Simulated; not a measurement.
# Mg_Th (−1) in a 80-atom cell of ThCl4 (I4_1/amd), part 3 of 3

Aim: the structure, spin and electronic states of Mg_Th in ThCl4 (I4_1/amd) with charge −1. The model is a cell of 80 host atoms with 1 Th taken out and 1 Mg put in.

Plane-wave PAW DFT, PBEsol; relaxation and single points of a defect supercell at fixed charge in a uniform background.

So far. Step 2 (Relaxing the atoms, PBEsol): After 60 cycles the residual stands at 0.52, against 0.73 at cycle 31 and a least value of 0.23. The cap of 60 cycles in the input ended the loop. Step 3 (Geometry): Among the atoms that came to bonding distance: Cl10–Cl48 2.65 Å (from 3.16).

## Step 4: Levels and charges at this geometry

Level of this step: plane-wave PAW DFT, PBEsol; single point of a supercell at fixed charge in a uniform background; PAW set soft_1.

The relaxed structure is kept and the sampling changed to a 2×2×2 shifted mesh. This run also reports how far each state near the gap is spread, and the spin density at the nuclei.

The sampling is now a 2×2×2 shifted mesh.

qm1_M1.semi/input.yaml reads:

```yaml
crystal:
  checkpoint: "../qm1_M1.relax_smeared.run"
  host: checkpoint
total_charge: -1
basis:
  ecutwfc: 420
  xc_grid: 2
hamiltonian:
  xc: pbesol
  pseudopotentials: { kind: paw, paw: { folder: soft_1 }, xc_functional: pbe }
kpoints:
  mp_grid: { grid: [2, 2, 2], shift: [0.5, 0.5, 0.5] }
magnetization:
  spin_polarized: true
  initial_magnetization: 1
  spin_locking: { lock_magnetization: hard }
scf:
  occupations: { method: fermi_dirac, width: 0.01 }
  max_iter: 60
output:
  forces: true
  charged_corrections:
    epsilon: [4.05, 4.05, 3.65]
    static_epsilon: [11.69, 11.69, 6.61]
    defect_position: [0.5, 0.5, 0.5]
  eigenvalues: true
  eigenstates: { localisation: true }
  populations: true
  efg: {}
  write_density: true
  write_potential: true
  volumetric_format: npy
checkpoint:
  read: "../qm1_M1.relax_smeared.run"
  write: "../qm1_M1.semi.run"
  compress: false
  write_wavefunctions: false
  write_every: 100000
```

Run with:

```
> dft run input.yaml --threads 8 --pin off --max-ram 17899MiB --backend cpu --events-out ev --progress --plain --runs-dir out
```

Numbers of over 12 decimals in the logs are rounded to 6 here.

The program printed:

```text
[...]
crystal.checkpoint: the structure is that of <dir>, a `relax` run, at its step 22: its result, under pbesol at a charge of -1 e; 80 atoms read, 0 with a starting moment; crystal.structure_sha256 for this input is
Th: projections on atomic orbitals take those of the free atom [Xe 4f14 5d10] 5f0 6s2 6p6 6d2 7s2, of charge +0.00 (hamiltonian.pseudopotentials.projection_atoms); [...]
Th: output.efg is read without spin–orbit coupling, which moves field gradients at and beside such atoms by some per cent and up to a factor of two; PAW files take it under magnetization.noncollinear and magnetization.spin_orbit
[...]
Crystal: 80 atoms, lattice volume = 2140.224 Å³
Basis set: ecut = 420 eV, 41909 PW (Γ), exchange–correlation on 192×192×192 points (8 copies of the dense FFT grid, shifted against one another)
Bands: 400, of which v1, the nominal top of the filled ones, is band 320 counted from 1 (319 counted from 0)
Symmetry: 1 space group operations
[...]
k-points: 4 of 8 (time reversal used)
[...]
Stability of the state it starts from, as read at its close in the collinear treatment: not read negative (Ritz values of 1 − χ₀K, real part plus size of imaginary part, from 0.98 to 1.4, by its mixing steps under no symmetry); [...]
Starting moments: Σ|m| = 1 μB on 80 of 80 sites; this step starts from the density that it was given
[...]
iter 1 solved again at ethr=9.11e-7 eV; its pass at ethr=3.10e-3 eV (dr2=5.82e-3 eV) is discarded
[...]
SCF iter   6: F=-265890.276099 eV  HF=-265890.276099 eV  |F-HF|=6.34e-9  |Δ(HF+E_count)|=   9.41e-8  Δρ=3.86e-7 (↑3.60e-7 ↓3.86e-7)  dr2=1.82e-8  dr2_m=3.89e-10  M=1.000 μB ∫|m|=1.076 μB  ethr=1.56e-11  ⟨swp⟩=12.9  Hψ=22979  notcnv=0
SCF 1 converged in 6 iterations: F = -265890.276099 eV  dr2 = 1.82e-8
[...]
SCF converged after 6 iterations
[...]
Magnetization: 1.0000 μB (320.0000 up, 319.0000 down)
Absolute magnetization: 1.0777 μB (∫|ρ↑−ρ↓|, with the PAW one-centre terms)
[...]
Per-site moments (μB) at R_I (Å): [(-0.0030998, 1.103085), (-6.4473687386850245e-6, 1.110817), (0.000187084, 1.132633), [... 77 left out ...]
Free energy (F): -265890.276099 eV
[...]
Internal energy: -265890.276099 eV  (E = F + TS)
E sigma→0 (E₀):  -265890.276099 eV
Fermi energy:    4.246278 (↑ 5.852220, ↓ 4.239808) eV
[...]
--- Forces (eV/Å), atoms counted from 1 ---
  atom   1  Th    -0.02766190     0.00099144    -0.01110913
  atom   2  Th    -0.00074503    -0.00464047     0.00147336
  [... 6 atoms left out ...]
  atom   9  Cl     0.00237149    -0.00054075    -0.00954775
  atom  10  Cl     0.00855686    -0.00393412     0.01756478
  [... 3 atoms left out ...]
  atom  14  Cl    -0.01550243     0.00126739     0.00333257
  [... 33 atoms left out ...]
  atom  48  Cl     0.00225092    -0.00064356    -0.02261840
  [... 4 atoms left out ...]
  atom  53  Cl     0.00021910    -0.00054331    -0.00798589
  [... 13 atoms left out ...]
  atom  67  Cl    -0.00055498    -0.00069496     0.00220731
  [... 3 atoms left out ...]
  atom  71  Th    -0.00464192     0.00622537     0.00602013
  atom  72  Mg     0.00774170     0.00182062     0.00883187
  [... 2 atoms left out ...]
  atom  75  Cl    -0.00378400     0.00466602    -0.00332330
  atom  76  Cl     0.00253910     0.00017725     0.00362827
  [... 4 atoms left out ...]
  max |Σ_I F_I| component: 2.42e-5 eV/Å
--- PAW observables at the nuclei: V_zz in 10²¹ V/m², potentials from the cell's mean, atoms counted from 1 ---
  [... 16 lines on atoms farther from the defect left out ...]
  atom   9  Cl V_zz =    +6.803954   η = 0.3729   by run symmetry: allowed
            electrostatic potential = -1776.434956 V   contact ρ = 24198.034067 e/Å³   contact ρ_s (e/Å³): all electrons -0.007970, valence -0.005644
  atom  10  Cl V_zz =   +21.922222   η = 0.3536   by run symmetry: allowed
[...]
atom  14  Cl V_zz =    -2.172849   η = 0.8914   by run symmetry: allowed
[...]
atom  48  Cl V_zz =   +18.307762   η = 0.9385   by run symmetry: allowed
[...]
atom  53  Cl V_zz =    +6.626678   η = 0.3561   by run symmetry: allowed
[...]
atom  67  Cl V_zz =    +5.332995   η = 0.1224   by run symmetry: allowed
[...]
atom  71  Th V_zz =   +14.697142   η = 0.8733   by run symmetry: allowed
[...]
atom  72  Mg V_zz =    +0.789394   η = 0.3262   by run symmetry: allowed
[...]
atom  75  Cl V_zz =    +9.435034   η = 0.0977   by run symmetry: allowed
[...]
atom  76  Cl V_zz =    +5.474055   η = 0.0955   by run symmetry: allowed
[...]
F Makov-Payne    = n/a  (the rows are of the electrons' constant alone; dft place-levels tells what screens the charge)
[...]
--- Band table (eV; the first three rows and the last of 8) ---
[...]
[... further k-points left out ...]
--- Löwdin populations: 80 sites ---
  site symbol       q [e]    m [muB]
     0     Th     11.3017    -0.0153
     1     Th     11.2807    -0.0001
  [... 6 atoms left out ...]
     8     Cl      7.3737     0.0057
     9     Cl      7.0362     0.4745
  [... 3 atoms left out ...]
    13     Cl      7.2019     0.0004
  [... 33 atoms left out ...]
    47     Cl      7.1812     0.4378
  [... 4 atoms left out ...]
    52     Cl      7.3683     0.0071
  [... 13 atoms left out ...]
    66     Cl      7.3321     0.0034
  [... 3 atoms left out ...]
    70     Th     11.2657    -0.0004
    71     Mg      8.4931    -0.0013
  [... 2 atoms left out ...]
    74     Cl      7.4160     0.0001
    75     Cl      7.3375     0.0055
  [... 4 atoms left out ...]
  spilling = 0.003314 (of n_electrons = 639.000000)
```

Elapsed: 3.3 min, on 8 threads of Intel Xeon Platinum 8559C (Emerald Rapids), shared host; peak memory 13 GiB; 24 min of CPU time.

Under PBEsol at a 2×2×2 shifted mesh the largest force component on this structure is 0.03 eV/Å.

States next to the filling edge at the first k-point, on the run's own zero (eigenstates.tsv). The participation number counts the atoms that a state is spread over, of 80; bands count from 0.

| spin | band | energy (eV) | occupation | participation | largest share on | share |
| --- | --- | --- | --- | --- | --- | --- |
| down | 313 | 3.702 | 1.00 | 22.7 | Cl3 | 0.09 |
| down | 314 | 3.731 | 1.00 | 26.4 | Cl40 | 0.09 |
| down | 315 | 3.779 | 1.00 | 8.5 | Cl75 | 0.20 |
| down | 316 | 3.896 | 1.00 | 13.0 | Cl9 | 0.14 |
| down | 317 | 3.933 | 1.00 | 7.1 | Cl53 | 0.23 |
| down | 318 | 4.018 | 1.00 | 5.5 | Cl14 | 0.33 |
| down | 319 | 4.437 | 0.00 | 2.7 | Cl10 | 0.45 |
| down | 320 | 7.673 | 0.00 | 10.4 | Th12 | 0.23 |
| down | 321 | 7.680 | 0.00 | 10.9 | Th41 | 0.19 |
| down | 322 | 7.685 | 0.00 | 12.6 | Th12 | 0.15 |
| down | 323 | 7.688 | 0.00 | 11.7 | Th11 | 0.15 |
| up | 314 | 3.723 | 1.00 | 29.5 | Cl26 | 0.07 |
| up | 315 | 3.736 | 1.00 | 29.9 | Cl40 | 0.08 |
| up | 316 | 3.776 | 1.00 | 9.4 | Cl75 | 0.19 |
| up | 317 | 3.896 | 1.00 | 11.9 | Cl9 | 0.16 |
| up | 318 | 3.925 | 1.00 | 7.2 | Cl53 | 0.24 |
| up | 319 | 4.019 | 1.00 | 5.8 | Cl14 | 0.32 |
| up | 320 | 7.672 | 0.00 | 10.4 | Th12 | 0.22 |
| up | 321 | 7.680 | 0.00 | 10.9 | Th41 | 0.19 |
| up | 322 | 7.685 | 0.00 | 12.5 | Th12 | 0.15 |
| up | 323 | 7.688 | 0.00 | 11.6 | Th11 | 0.15 |
| up | 324 | 7.698 | 0.00 | 9.6 | Th12 | 0.22 |

Under PBEsol at the first k-point of a 2×2×2 shifted mesh, the highest filled state is spin up, spread over 6 of 80 atoms, and the lowest empty one, 0.42 eV above it, is spin down, spread over 3 of 80 atoms.

Valence electrons by atom (Löwdin), nearest atoms first, with the excess over far atoms of the same element, which can also hold differences between inequivalent host sites (the log counts sites from 0):

```csv
atom,distance from the centre (Å),electrons,excess
Mg72,0.77,8.493,-
Cl48,2.40,7.181,0.021
Cl9,2.41,7.374,0.213
Cl53,2.43,7.368,0.208
Cl75,2.64,7.416,0.255
Cl10,2.92,7.036,-0.124
Cl76,3.14,7.337,0.177
Cl67,3.17,7.332,0.172
```

The largest moments in the atoms' spheres: Cl10 0.40, Cl48 0.37, Cl7 0.02, Cl16 0.01, Cl23 0.01, Cl29 0.01 μB.

Isotropic hyperfine couplings from the contact spin densities (Fermi contact term with core polarisation, no dipolar part), the largest:

```
atom  isotope  distance from the centre (Å)  contact spin density (e/Å³)  A (MHz)
Cl48     35Cl                          2.40                        0.509     33.1
Cl10     35Cl                          2.92                        0.408     26.5
 Th1    229Th                          4.78                       -0.625    -13.3
 Cl7     35Cl                          5.30                       0.0685      4.4
Cl16     35Cl                          5.29                       0.0576      3.7
Cl45     35Cl                          5.77                       0.0252      1.6
Cl49     35Cl                          5.41                       0.0204      1.3
Cl23     35Cl                          6.26                       0.0126      0.8
Cl43     35Cl                          5.51                       0.0125      0.8
Cl29     35Cl                          6.31                       0.0114      0.7
```

Spin density in the ac plane at fractional y = 0.500, through the centre, with atoms of Cl and Th within 0.45 Å of it.

Ten even steps from '0' (-1.23 × 1e-3 e/Å³) to '9' (5.39 × 1e-3 e/Å³), each cell a mean:
```
1111111111111111111111111111111111111111
1111111111111111111111111111111111111111
1111111111111111111111111111111111111111
1111111111111111111111111111111122111111
1111111111111111111111111111111111111111
1111111111111111111111112222111111111111
1111111111111111111111223432111111111111
1111111111111111111111235532111111111111
1111111111111111111111123564221111111111
1111111111111111111111124542211111111111
1111111111111111111111111211111111111111
1111111111111111111111111111111111111111
1111111111111111111111000122211111111111
1111111111122211221110015653211222122221
1111111111234324421110379853212432342211
1111111112234246421112466532112324642211
1111111111221122211112232221112123322111
1111111111111111111111111111111112211111
1111111111111111111111122322111111111111
1111112211111111111111222222221111111111
1111111111111111111111112453221111111111
1111111111111111111111122322211111111111
1111111111111111111111122211111111111111
1111111111111111111111111111111111111111
```
Columns run along a (14.1 Å), rows up along c (14.1 Å). Atoms in or near the plane, at fractional coordinates: Cl at (0.12, 0.16), Cl at (0.34, 0.36), Cl at (0.11, 0.67), Cl at (0.30, 0.86), Th at (0.00, 0.00), Th at (0.00, 0.50), Cl at (0.62, 0.16), Cl at (0.80, 0.35), Cl at (0.62, 0.65), Cl at (0.80, 0.84), Th at (0.50, 0.00).

Electrostatic potential energy in the ac plane at fractional y = 0.500, through the centre, with atoms of Cl and Th within 0.45 Å of it. With pseudopotentials it is smooth inside the atoms' cores, unlike the true potential.

Ten even steps from '0' (-46 eV) to '9' (11 eV), each cell a mean:
```
0037899999999998730000478999999999987300
4678999999998778764346889999999998888643
8999999999852236888889999999999743478888
9999999999742258999999999999998522489999
9999999999877789999999999999999766899999
9999999999998899999999999999999888999999
9999644689888889999999998778998888899999
9996212588887788999999963225888888889999
9986446899888878999999842226898888767999
7778889999999999999999876689999998778888
1136899999999999999988889999999999998752
0005899999999999998766789999999999997400
0047899999999999998655789999999999987300
4688999999999867898888899999999987788643
8999999999995222699999999999999632378888
9999999999974224799999999999998322489999
9999999999987678999999999999998767899999
9999999999998889999999999999999888899999
9999865689888888999999998656898888899999
9998422488888888899999984224888888888999
9997545799988876789999975457998888767899
7778889999999877888877788899999998778888
1136899999999999875211368999999999998853
0005899999999999740000158999999999997500
```
Columns run along a (14.1 Å; values clipped at the 3rd and 97th percentile), rows up along c (14.1 Å). Atoms in or near the plane, at fractional coordinates: Cl at (0.12, 0.16), Cl at (0.34, 0.36), Cl at (0.11, 0.67), Cl at (0.30, 0.86), Th at (0.00, 0.00), Th at (0.00, 0.50), Cl at (0.62, 0.16), Cl at (0.80, 0.35), Cl at (0.62, 0.65), Cl at (0.80, 0.84), Th at (0.50, 0.00).

Valence density in the ac plane at fractional y = 0.500, through the centre, with atoms of Cl and Th within 0.45 Å of it. It is the smooth field of the valence electrons, not physical close to the nuclei.

Values in e/Å³, 13 rows by 16 columns, each cell a mean:
```
1.0 0.2 0.1 0.0 0.1 0.4 0.4 1.1 1.0 0.2 0.1 0.0 0.1 0.2 0.4 1.1
0.1 0.1 0.1 0.1 1.0 1.5 0.5 0.1 0.1 0.1 0.1 0.1 0.7 1.4 0.5 0.2
0.0 0.0 0.1 0.1 0.5 0.6 0.1 0.0 0.0 0.0 0.0 0.1 0.6 0.7 0.1 0.0
0.0 0.5 1.1 0.4 0.2 0.3 0.2 0.0 0.0 0.3 0.7 0.3 0.1 0.2 0.1 0.0
0.2 1.0 1.1 0.3 0.2 0.6 0.4 0.1 0.1 1.2 1.4 0.4 0.2 0.6 0.7 0.1
0.9 0.5 0.1 0.0 0.1 0.2 0.1 0.0 0.1 0.4 0.3 0.1 0.1 0.4 0.4 0.6
1.2 0.4 0.1 0.0 0.0 0.1 0.1 0.1 0.3 0.1 0.0 0.0 0.0 0.1 0.3 1.3
0.4 0.1 0.1 0.0 0.2 1.0 0.8 0.1 0.1 0.1 0.0 0.0 0.4 1.0 0.5 0.6
0.0 0.1 0.0 0.0 0.5 1.4 0.7 0.1 0.0 0.0 0.0 0.1 1.0 1.3 0.3 0.1
0.0 0.1 0.3 0.2 0.2 0.3 0.1 0.0 0.0 0.1 0.3 0.2 0.2 0.2 0.1 0.0
0.1 0.8 1.5 0.5 0.2 0.3 0.4 0.1 0.1 0.7 1.5 0.5 0.2 0.3 0.4 0.1
0.3 0.5 0.5 0.1 0.1 0.5 0.7 0.2 0.3 0.6 0.6 0.1 0.1 0.6 0.7 0.2
1.2 0.5 0.1 0.0 0.0 0.1 0.2 1.1 1.2 0.5 0.1 0.0 0.0 0.1 0.2 1.0
```
Columns run along a (14.1 Å), rows up along c (14.1 Å). Atoms in or near the plane, at fractional coordinates: Cl at (0.12, 0.16), Cl at (0.34, 0.36), Cl at (0.11, 0.67), Cl at (0.30, 0.86), Th at (0.00, 0.00), Th at (0.00, 0.50), Cl at (0.62, 0.16), Cl at (0.80, 0.35), Cl at (0.62, 0.65), Cl at (0.80, 0.84), Th at (0.50, 0.00).

From the caveats of place-levels on the PBEsol run of this state at a 2×2×2 shifted mesh, each cut to its opening words:

- charge −1 (1 μB): how wide its charge is, is not read beside other atoms or cores, and a band state would take no correction
- charge −1 (1 μB): its displacements don't fall off away from the defect: farther atoms stand 0.056 Å off the host's places

## Step 5: Outcome

| Quantity | Value |
| --- | --- |
| charge | −1 |
| total moment | 1.00 μB, locked in the input |
| energy gained in the first finished relaxation of this state as set up | 1.47 eV, from the randomly displaced start |
| largest displacement from the ideal sites | 0.78 Å |
| neighbours of Mg72 | Cl 2.41, Cl 2.55, Cl 2.56, Cl 2.62, Cl 2.64, Cl 2.69 Å |
| correction by place-levels, image charge and alignment (PBEsol) | 0.37 eV |
| move of Mg72 off its site | 0.78 Å |
| highest filled state at the first k-point | spin up, spread over 6 of 80 atoms |
| lowest empty state at the first k-point | 0.42 eV above it, spin down, spread over 3 of 80 atoms |
| largest moment in an atom's sphere | 0.40 μB on Cl10, 2.9 Å from the centre; 1 other comes within a tenth of that |
| largest contact hyperfine coupling | 33 MHz (35Cl, Cl48) |

At charge −1 the cell relaxes by 1.47 eV from its start (a figure that depends in part on that start) in its first finished relaxation; after the last one (PBEsol) atoms stand up to 0.78 Å from the ideal sites; at the first k-point the highest filled state is spread over 6 of 80 atoms and the lowest empty one lies 0.42 eV above it. place-levels (PBEsol) holds charge −1 at 1 μB, and puts (0/−1) at 0.27 eV and (−1/−2) at 0.66 eV above the valence top, with a gap of 3.73 eV. The energy fell by 1.468 eV from the randomly displaced start; against the sites as typed, Mg72 ends farthest off, by 0.78 Å, once the mean shift is taken out. Mg72 ends 0.77 Å from where it was put, so the defect's name tells the start alone. Fixed occupations did not converge here, and a width of 0.01 eV did. Limits: PBEsol makes the gap too small and tends to spread out bound carriers; spin–orbit coupling, which can matter with heavy atoms, is left out.

[Logs are printed without paths, hosts, clocks, repeated set-up lines and the standing remarks that a program may print on its own settings, such as how far it seeks lower states.]

[Hosts, paths, dates, database ids (printed as entryN), source tags and the programs' standing remarks are cut or masked in the printed files.]

[A defect's name tells the site on which it was built; relaxed atoms can leave that site.]

[For some hosts the program warned that the k-mesh of the response run may be too coarse for force constants and the static dielectric constant; such warnings are not shown here.]
